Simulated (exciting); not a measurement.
Consider KAsF6, space group R-3m.

```xyz
8
Lattice="3.6760 2.1223 2.4117 -3.6760 2.1223 2.4117 0.0000 -4.2447 2.4117" Properties=species:S:1:pos:R:3 pbc="T T T"
As    0.0000    0.0000    0.0000
K     0.0000    0.0000    3.6175
F     2.4298   -1.4029    3.7236
F     0.0000    2.8057    3.7236
F    -2.4298   -1.4029    3.7236
F    -2.4298    1.4029    3.5114
F     2.4298    1.4029    3.5114
F     0.0000   -2.8057    3.5114
```

Absorber: atom 3, with 1 As at 1.81 Å (terminal, site symmetry m). Method: exciting, all-electron LAPW+lo, LDA, exchange and screened direct term (singlet BSE), 3×3×3 shifted k points, 43 conduction bands, |G+q| up to 3 bohr⁻¹, full RPA screening with nempty = 75, Lorentzian half width 0.45 eV.

Question: What does the F K spectrum look like, and is there a bound core exciton?

Bound core exciton? Yes on this mesh: the first bright state (over 5 % of the brightest) lies at -4.24 eV from the Kohn–Sham onset and at -4.43 eV from the lowest bare transition of its own mesh; weaker or dark states reach down to -4.30 eV. Maxima (height): -4.3 eV (1.00), 1.8 eV (0.66), 5.6 eV (0.53), 8.0 eV (0.34), 10.7 eV (0.19) and 18.1 eV (0.19).

Energy from the Kohn–Sham onset, core level to the lowest empty state found on the meshes used; Im ε in relative units:

```csv
E (eV),Im ε
-7.5,0.02
-7.0,0.03
-6.5,0.04
-6.0,0.07
-5.5,0.12
-5.0,0.27
-4.5,0.76
-4.0,0.79
-3.5,0.28
-3.0,0.13
-2.5,0.08
-2.0,0.06
-1.5,0.06
-1.0,0.06
-0.5,0.07
0.0,0.08
0.5,0.11
1.0,0.21
1.5,0.52
2.0,0.63
2.5,0.54
3.0,0.35
3.5,0.33
4.0,0.29
4.5,0.32
5.0,0.39
5.5,0.51
6.0,0.47
6.5,0.37
7.0,0.31
7.5,0.30
8.0,0.34
8.5,0.29
9.0,0.22
9.5,0.18
10.0,0.18
10.5,0.19
11.0,0.19
11.5,0.17
12.0,0.16
12.5,0.12
13.0,0.11
13.5,0.11
14.0,0.11
14.5,0.10
15.0,0.10
15.5,0.11
16.0,0.11
16.5,0.13
17.0,0.15
17.5,0.16
18.0,0.19
18.5,0.18
19.0,0.18
19.5,0.17
20.0,0.15
20.5,0.14
21.0,0.14
21.5,0.15
22.0,0.14
22.5,0.14
23.0,0.12
```

Binding energies aren't converged on 27 k points, and fine structure above the first lines is partly noise of the mesh. The kernel cutoff is low for a compact core orbital, so the effect of exchange is a lower bound. The zero comes from the unshifted 3×3×3 ground-state mesh; it is exact only where the band minimum lies on that mesh. The structure is a published determination, not relaxed.

Measured cost of this study's runs, whether or not they are used above (exciting, LDA, LAPW, KAsF6, 8 atoms, k-mesh 3×3×3), all on 4 MPI ranks of Arm Neoverse V2, shared host:

| run | empty bands | runs | wall time |
| --- | --- | --- | --- |
| SCF | – | 2 | 2.4 to 4.9 min each |
| core-level BSE | 43 | 1 | 23 min |

Each time is that of one step. Some steps read the files of earlier runs, which need not all be listed here.

[Banner, clock and machine lines of the logs are left out without a mark of their own.]

[Logs are printed without paths, hosts, clocks, repeated set-up lines and the standing remarks that a program may print on its own settings, such as how far it seeks lower states.]

[Hosts, paths, dates, database ids (printed as entryN), source tags and the programs' standing remarks are cut or masked in the printed files.]
